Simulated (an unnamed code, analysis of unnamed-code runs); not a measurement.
# Li3VO4 (Pmn2_1): V_O (site 2), q = +1, part 2 of 2

How does the lattice of Li3VO4 (Pmn2_1) respond to V_O (site 2) at charge +1, and which states lie at the filling edge? The model is a cell of 64 host atoms with 1 O taken out.

unnamed code; plane-wave PAW DFT, PBEsol; relaxation and single points of a defect supercell at fixed charge in a uniform background.

So far: The structure; Relaxation, PBEsol.

### 3. Single point

Level of this step: plane-wave PAW DFT, PBEsol; single point of a charged defect supercell on the structure relaxed with PBEsol (unnamed code).

This run also reports how far each state near the gap is spread, and the spin density at the nuclei.

The input, qp1_M1.point/input.yaml:

```yaml
crystal:
  checkpoint: "../qp1_M1.relax_smeared.run"
  host: checkpoint
total_charge: 1
basis:
  ecutwfc: 420
  xc_grid: 2
hamiltonian:
  xc: pbesol
kpoints:
  mp_grid: { grid: [1, 1, 1] }
magnetization:
  spin_polarized: true
  initial_magnetization: 1
  spin_locking: { lock_magnetization: hard }
scf:
  occupations: { method: fermi_dirac, width: 0.01 }
  max_iter: 100
output:
  forces: true
  eigenvalues: true
  charged_corrections:
    epsilon: [3.25, 3.13, 3.33]
    static_epsilon: [6.65, 6.29, 7.7]
    defect_position: [0.370026, 0.554522, 0.315504]
  eigenstates: { localisation: true }
  populations: true
  efg: {}
  band_densities: [{ bands: [v1, v1] }, { bands: [c1, c1] }]
  write_density: true
  write_potential: true
  volumetric_format: npy
checkpoint:
  read: "../qp1_M1.relax_smeared.run"
  write: "../qp1_M1.point.run"
  compress: false
  write_wavefunctions: false
  write_every: 100000
```

Command:

```console
$ dft run input.yaml --threads 4 --pin off --max-ram 7536MiB --backend cpu --events-out ev --progress --plain --runs-dir out
```

Numbers of over 12 decimals in the logs are rounded to 6 here.

The program printed:

```text
[...]
crystal.checkpoint: the structure is that of <dir>, a `relax` run, at its step 7: its result, under pbesol at a charge of 1 e; 63 atoms read, 0 with a starting moment; crystal.structure_sha256 for this input is
[...]
Crystal: 63 atoms, lattice volume = 670.475 Å³
Basis set: ecut = 420 eV, 13091 PW (Γ), exchange–correlation on 144×144×144 points (8 copies of the dense FFT grid, shifted against one another)
Bands: 244, of which v1, the nominal top of the filled ones, is band 181 counted from 1 (180 counted from 0)
Symmetry: 1 space group operations
[...]
k-points: 1
[...]
Stability of the state it starts from, as read at its close in the collinear treatment: not read negative (Ritz values of 1 − χ₀K, real part plus size of imaginary part, from 1.2 to 1.2, by its mixing steps under no symmetry); [...]
Starting moments: Σ|m| = 1 μB on 63 of 63 sites; this step starts from the density that it was given
[...]
SCF iter   1: F=—  HF=-45415.371457 eV  |F-HF|=—  |Δ(HF+E_count)|=         —  Δρ=7.34e-7 (↑7.34e-7 ↓7.33e-7)  dr2=2.20e-8  dr2_m=2.02e-12  M=1.000 μB ∫|m|=1.214 μB  β_m=0.30  ethr=1.93e-11  ⟨swp⟩=3.5  Hψ=1187  notcnv=0
[...]
SCF iter   2: F=-45415.371457 eV  HF=-45415.371457 eV  |F-HF|=9.90e-10  |Δ(HF+E_count)|=   2.40e-9  Δρ=3.10e-7 (↑3.09e-7 ↓3.10e-7)  dr2=1.92e-9  dr2_m=1.49e-12  M=1.000 μB ∫|m|=1.214 μB  ethr=6.09e-12  ⟨swp⟩=5.0  Hψ=1872  notcnv=0
SCF 1 converged in 2 iterations: F = -45415.371457 eV  dr2 = 1.92e-9
[...]
SCF converged after 2 iterations
[...]
Magnetization: 1.0000 μB (181.0000 up, 180.0000 down)
Absolute magnetization: 1.2150 μB (∫|ρ↑−ρ↓|, with the PAW one-centre terms)
[...]
Per-site moments (μB) at R_I (Å): [(4.417890212525404e-5, 0.799895), (-8.892903184683425e-5, 0.797984), (-0.000125759, 0.801044), [... 60 left out ...]
Free energy (F): -45415.371457 eV
[...]
Internal energy: -45415.371457 eV  (E = F + TS)
E sigma→0 (E₀):  -45415.371457 eV
Fermi energy:    5.420414 (↑ 5.569593, ↓ 4.540025) eV
[...]
--- Forces (eV/Å), atoms counted from 1 ---
  atom   1  Li     0.00027843    -0.00006883    -0.00052936
  atom   2  Li     0.00033680    -0.00046325    -0.00049902
  [... 2 atoms left out ...]
  atom   5  Li    -0.00121084    -0.00010181     0.00037954
  [... 4 atoms left out ...]
  atom  10  Li     0.00213535    -0.00030043     0.00087324
  [... 6 atoms left out ...]
  atom  17  Li    -0.00035113     0.00132620     0.00000075
  [... 2 atoms left out ...]
  atom  20  Li     0.00058778     0.00093530    -0.00203178
  [... 9 atoms left out ...]
  atom  30  V     -0.00078421    -0.00204391    -0.00027662
  [... 6 atoms left out ...]
  atom  37  O      0.00022010    -0.00104917     0.00057223
  atom  38  O     -0.00122675    -0.00041209     0.00042495
  [... 6 atoms left out ...]
  atom  45  O      0.00028138     0.00127875    -0.00026975
  [... 4 atoms left out ...]
  atom  50  O      0.00046521     0.00110734     0.00016757
  [... 11 atoms left out ...]
  atom  62  O      0.00028753    -0.00015128     0.00042510
  [... 1 atom left out ...]
  max |Σ_I F_I| component: 5.26e-6 eV/Å
--- PAW observables at the nuclei: V_zz in 10²¹ V/m², potentials from the cell's mean, atoms counted from 1 ---
  [... 8 lines on atoms farther from the defect left out ...]
  atom   5  Li V_zz =    +0.360225   η = 0.1480   by run symmetry: allowed
            electrostatic potential = -167.346465 V   contact ρ = 93.116588 e/Å³   contact ρ_s (e/Å³): all electrons +0.006702, valence +0.006181
  [... 8 lines on atoms farther from the defect left out ...]
  atom  10  Li V_zz =    +0.360112   η = 0.1483   by run symmetry: allowed
[...]
atom  17  Li V_zz =    -0.096916   η = 0.7732   by run symmetry: allowed
[...]
atom  20  Li V_zz =    +0.272074   η = 0.5867   by run symmetry: allowed
[...]
atom  30  V  V_zz =   +12.490883   η = 0.1628   by run symmetry: allowed
[...]
atom  37  O  V_zz =    +1.653742   η = 0.3188   by run symmetry: allowed
[...]
atom  38  O  V_zz =    +1.653163   η = 0.3176   by run symmetry: allowed
[...]
atom  45  O  V_zz =    +3.824113   η = 0.3924   by run symmetry: allowed
[...]
atom  50  O  V_zz =    +3.823631   η = 0.3920   by run symmetry: allowed
[...]
atom  62  O  V_zz =    +3.978367   η = 0.5227   by run symmetry: allowed
[...]
F Makov-Payne    = n/a  (the rows are of the electrons' constant alone; dft place-levels tells what screens the charge)
[...]
--- Band table (eV) ---
[...]
--- Löwdin populations: 63 sites ---
  site symbol       q [e]    m [muB]
     0     Li      2.2601     0.0001
     1     Li      2.2614     0.0016
  [... 2 atoms left out ...]
     4     Li      2.2504     0.0202
  [... 4 atoms left out ...]
     9     Li      2.2504     0.0202
  [... 6 atoms left out ...]
    16     Li      2.2647     0.0056
  [... 2 atoms left out ...]
    19     Li      2.2489     0.0117
  [... 9 atoms left out ...]
    29      V     11.8398     0.9324
  [... 6 atoms left out ...]
    36      O      6.8279     0.0043
    37      O      6.8279     0.0043
  [... 6 atoms left out ...]
    44      O      6.7648    -0.0230
  [... 4 atoms left out ...]
    49      O      6.7648    -0.0230
  [... 11 atoms left out ...]
    61      O      6.7590    -0.0297
  [... 1 atom left out ...]
  spilling = 0.006157 (of n_electrons = 361.000000)
--- Band densities, each state counted as filled ---
  window                                       electrons  max residual (eV)  cut levels
  bands: [v1, v1]                    1.000000 + 1.000000             2.0e-5           0
  bands: [c1, c1]                    1.000000 + 1.000000             9.8e-6           0
```

The job ended after 15 s (4 threads of Arm Neoverse V1, shared host; peak memory 1.3 GiB; 58 s of CPU time).

States next to the filling edge at the first k-point, on the run's own zero (eigenstates.tsv). The participation number counts the atoms that a state is spread over, of 63; bands count from 0.

```tsv
spin	band	energy (eV)	occupation	participation	largest share on	share
down	174	2.814	1.00	19.0	O42	0.10
down	175	2.851	1.00	26.7	O42	0.06
down	176	2.855	1.00	22.5	O53	0.09
down	177	2.915	1.00	19.8	O46	0.10
down	178	2.937	1.00	17.2	O53	0.14
down	179	2.945	1.00	21.0	O49	0.11
down	180	6.131	0.00	2.3	V30	0.65
down	181	6.809	0.00	1.9	V30	0.72
down	182	6.851	0.00	2.0	V30	0.69
down	183	7.084	0.00	5.1	V31	0.40
down	184	7.084	0.00	5.4	V31	0.39
up	175	2.848	1.00	26.8	O34	0.06
up	176	2.855	1.00	23.0	O53	0.09
up	177	2.914	1.00	19.6	O46	0.10
up	178	2.935	1.00	17.1	O53	0.14
up	179	2.944	1.00	21.2	O46	0.11
up	180	4.710	1.00	2.1	V30	0.69
up	181	6.430	0.00	2.0	V30	0.70
up	182	6.476	0.00	2.0	V30	0.69
up	183	7.075	0.00	8.2	V31	0.25
up	184	7.081	0.00	5.3	V31	0.39
up	185	7.112	0.00	7.3	V31	0.32
```

Under PBEsol at the zone centre alone, the highest filled state is spin up, spread over 2 of 63 atoms, and the lowest empty one, 1.42 eV above it, is spin down, spread over 2 of 63 atoms.

Löwdin populations of the atoms near the centre, and their excess over far atoms of the same element, which can also hold differences between inequivalent host sites (the log counts sites from 0):

```tsv
atom	distance from the centre (Å)	electrons	excess
V30	1.92	11.840	0.166
Li5	2.28	2.250	-0.009
Li10	2.29	2.250	-0.009
Li20	2.54	2.249	-0.011
O62	2.79	6.759	-0.047
O45	2.86	6.765	-0.042
O50	2.87	6.765	-0.042
Li17	3.05	2.265	0.005
```

The largest moments in the atoms' spheres: V30 0.44, O62 -0.03, O50 -0.03, O45 -0.03, O61 0.00, O38 0.00 μB.

Contact couplings A = (2/3) μ0 ge μB gN μN ρs / (2S h), for each element's most abundant magnetic isotope:

```tsv
atom	isotope	distance from the centre (Å)	contact spin density (e/Å³)	A (MHz)
V30	51V	1.92	6.16	1074.8
O61	17O	3.15	0.0800	-7.2
V31	51V	4.67	0.0343	6.0
O41	17O	3.16	0.0385	-3.5
O33	17O	3.16	0.0385	-3.5
O38	17O	3.14	0.0359	-3.2
O37	17O	3.13	0.0359	-3.2
O55	17O	5.42	0.0236	-2.1
Li10	7Li	2.29	0.00673	1.7
Li5	7Li	2.28	0.00670	1.7
```

Spin density in the bc plane at fractional x = 0.370, through the centre, with atoms of Li and O within 0.45 Å of it.

Ten even steps from '0' (-0.01 × 1e-2 e/Å³) to '9' (4.19 × 1e-2 e/Å³), each cell a mean:
```
000000000000000000000000000
000000000000000000000000000
000000000000000000000000000
000000000000000000000000000
000000000000000000000000000
000000000000000000000000000
000000000000000000000000000
000000000000000000000000000
000000000000000000000000000
000000000000000000000000000
000000000000000000000110000
000000000000000000000100000
000000000000000010000000000
000000000000011222100000000
000000000000123343210000000
000000000000134676421000000
000000000001246998521000000
000000000001247997420000000
000000000001235764210000000
000000000000123332100000000
000000000000011110000000000
000000001100000000000000000
000000000100000000000000000
000000000000000000000000000
```
Columns run along b (9.6 Å), rows up along c (9.6 Å). Atoms in or near the plane, at fractional coordinates: Li at (0.13, 0.46), Li at (0.63, 0.95), Li at (0.35, 0.29), Li at (0.88, 0.79), Li at (0.13, 0.04), Li at (0.64, 0.58), Li at (0.38, 0.71), Li at (0.89, 0.21), O at (0.33, 0.09), O at (0.82, 0.58), O at (0.06, 0.81).

Electrostatic potential energy in the bc plane at fractional x = 0.370, through the centre, with atoms of Li and O within 0.45 Å of it. With pseudopotentials it is smooth inside the atoms' cores, unlike the true potential.

Ten even steps from '0' (-23 eV) to '9' (9 eV), each cell a mean:
```
874479999999999830159999999
988899999999999842479999999
855899999999999987899999999
200399999999999999999987899
000499999877899999999853487
413899999622589999999731388
999999998400489999999855799
999999998634799999999988999
999999999888999988899768999
999999999999999745785004999
999878999999998413782004999
997324899999998645896348999
985103899999998878999999999
987336999999999999999999999
998889999999999999999999999
999999998889999999999999999
999999974468999999999998778
999999852268999999999985237
999999874589999999999972016
999999988899999999999985358
999999985699999999999998889
998889820079999999999999999
974368700079999998889999999
851158853699999863379999999
```
Columns run along b (9.6 Å; values clipped at the 3rd and 97th percentile), rows up along c (9.6 Å). Atoms in or near the plane, at fractional coordinates: Li at (0.13, 0.46), Li at (0.63, 0.95), Li at (0.35, 0.29), Li at (0.88, 0.79), Li at (0.13, 0.04), Li at (0.64, 0.58), Li at (0.38, 0.71), Li at (0.89, 0.21), O at (0.33, 0.09), O at (0.82, 0.58), O at (0.06, 0.81).

Valence density in the bc plane at fractional x = 0.370, through the centre, with atoms of Li and O within 0.45 Å of it. It is the smooth field of the valence electrons, not physical close to the nuclei.

Values in e/Å³, 13 rows by 16 columns, each cell a mean:
```
0.1 0.4 0.2 0.1 0.2 0.2 0.1 0.2 0.2 0.5 3.1 0.4 0.1 0.0 0.0 0.0
1.6 2.3 0.4 0.1 0.0 0.0 0.1 0.4 0.4 0.1 0.1 0.1 0.1 0.1 0.0 0.2
4.1 4.3 0.6 0.1 0.0 0.1 0.4 0.2 0.1 0.0 0.0 0.1 0.1 1.0 0.8 0.5
0.6 0.5 0.1 0.1 0.1 0.5 3.2 0.5 0.1 0.0 0.0 0.0 0.1 0.6 0.3 0.2
0.0 0.1 0.1 0.2 0.3 0.2 0.2 0.1 0.1 0.1 0.1 0.1 0.6 0.9 0.2 0.1
0.0 0.0 0.1 0.2 0.3 0.1 0.0 0.1 0.1 0.8 0.6 0.4 3.2 3.3 0.5 0.1
0.1 0.4 3.0 0.4 0.1 0.0 0.0 0.0 0.0 0.2 0.1 0.2 0.9 0.8 0.2 0.1
0.3 0.3 0.8 0.1 0.1 0.0 0.0 0.0 0.0 0.0 0.0 0.0 0.1 0.1 0.1 0.3
0.3 0.1 0.0 0.1 0.2 0.2 0.0 0.0 0.0 0.0 0.0 0.0 0.0 0.0 0.1 0.3
0.1 0.0 0.0 0.1 0.4 1.1 0.1 0.0 0.0 0.0 0.0 0.0 0.0 0.2 2.1 0.5
0.1 0.1 0.0 0.1 0.2 0.3 0.1 0.0 0.0 0.0 0.0 0.1 0.2 0.3 1.8 0.3
0.1 0.1 0.1 0.3 2.0 2.6 0.5 0.1 0.0 0.0 0.1 0.3 0.5 0.2 0.1 0.1
0.1 1.4 0.8 0.4 2.2 2.2 0.4 0.1 0.0 0.1 0.7 0.3 0.2 0.1 0.0 0.0
```
Columns run along b (9.6 Å), rows up along c (9.6 Å). Atoms in or near the plane, at fractional coordinates: Li at (0.13, 0.46), Li at (0.63, 0.95), Li at (0.35, 0.29), Li at (0.88, 0.79), Li at (0.13, 0.04), Li at (0.64, 0.58), Li at (0.38, 0.71), Li at (0.89, 0.21), O at (0.33, 0.09), O at (0.82, 0.58), O at (0.06, 0.81).

From the caveats of place-levels on the PBEsol run of this state at the zone centre alone, each cut to its opening words:

- charge +1 (1 μB): its only k-point is the zone centre, where a defect's energies can be off by tenths of an eV or more
- charge +1 (1 μB): the far atoms show a dipole or second moment of the defect's charge, for which the correction takes or leaves out 0.068 eV: further moments aren't read, and [...]
- charge +1 (1 μB): flagged: stability check not made

### 4. What came out

| Quantity | Value |
| --- | --- |
| charge | +1 |
| total moment | 1.00 μB, locked in the input |
| energy gained in the first finished relaxation of this state as set up | 3.84 eV, from the randomly displaced start |
| largest displacement from the ideal sites | 0.56 Å |
| atoms nearest to the centre | V 1.92, Li 2.28, Li 2.29, Li 2.54, O 2.79, O 2.86, O 2.87 Å |
| highest filled state at the first k-point | spin up, spread over 2 of 63 atoms |
| lowest empty state at the first k-point | 1.42 eV above it, spin down, spread over 2 of 63 atoms |
| largest contact hyperfine coupling | 1075 MHz (51V, V30) |

What this shows: At charge +1 the cell relaxes by 3.84 eV from its start (a figure that depends in part on that start) in its first finished relaxation; after the last one (PBEsol) atoms stand up to 0.56 Å from the ideal sites; at the first k-point the highest filled state is spread over 2 of 63 atoms and the lowest empty one lies 1.42 eV above it. place-levels (PBEsol) holds charge +1 at 1 μB. The energy fell by 3.840 eV from the randomly displaced start; against the sites as typed, Li20 ends farthest off, by 0.56 Å, once the mean shift is taken out. Against a neutral run at the same places, place-levels reads the difference in charge as narrow (0.91 Å where it is widest against the cell, wide from 1.26 Å); the carrier so read can be that of either run. What this leaves open: sampling at the zone centre alone can move energies of charged and open-shell states by tenths of an eV or more in cells of this size; PBEsol makes the gap too small and tends to spread out bound carriers.

[Logs are printed without paths, hosts, clocks, repeated set-up lines and the standing remarks that a program may print on its own settings, such as how far it seeks lower states.]

[Hosts, paths, dates, database ids (printed as entryN), source tags and the programs' standing remarks are cut or masked in the printed files.]

[A defect's name tells the site on which it was built; relaxed atoms can leave that site.]

[For some hosts the program warned that the k-mesh of the response run may be too coarse for force constants and the static dielectric constant; such warnings are not shown here.]
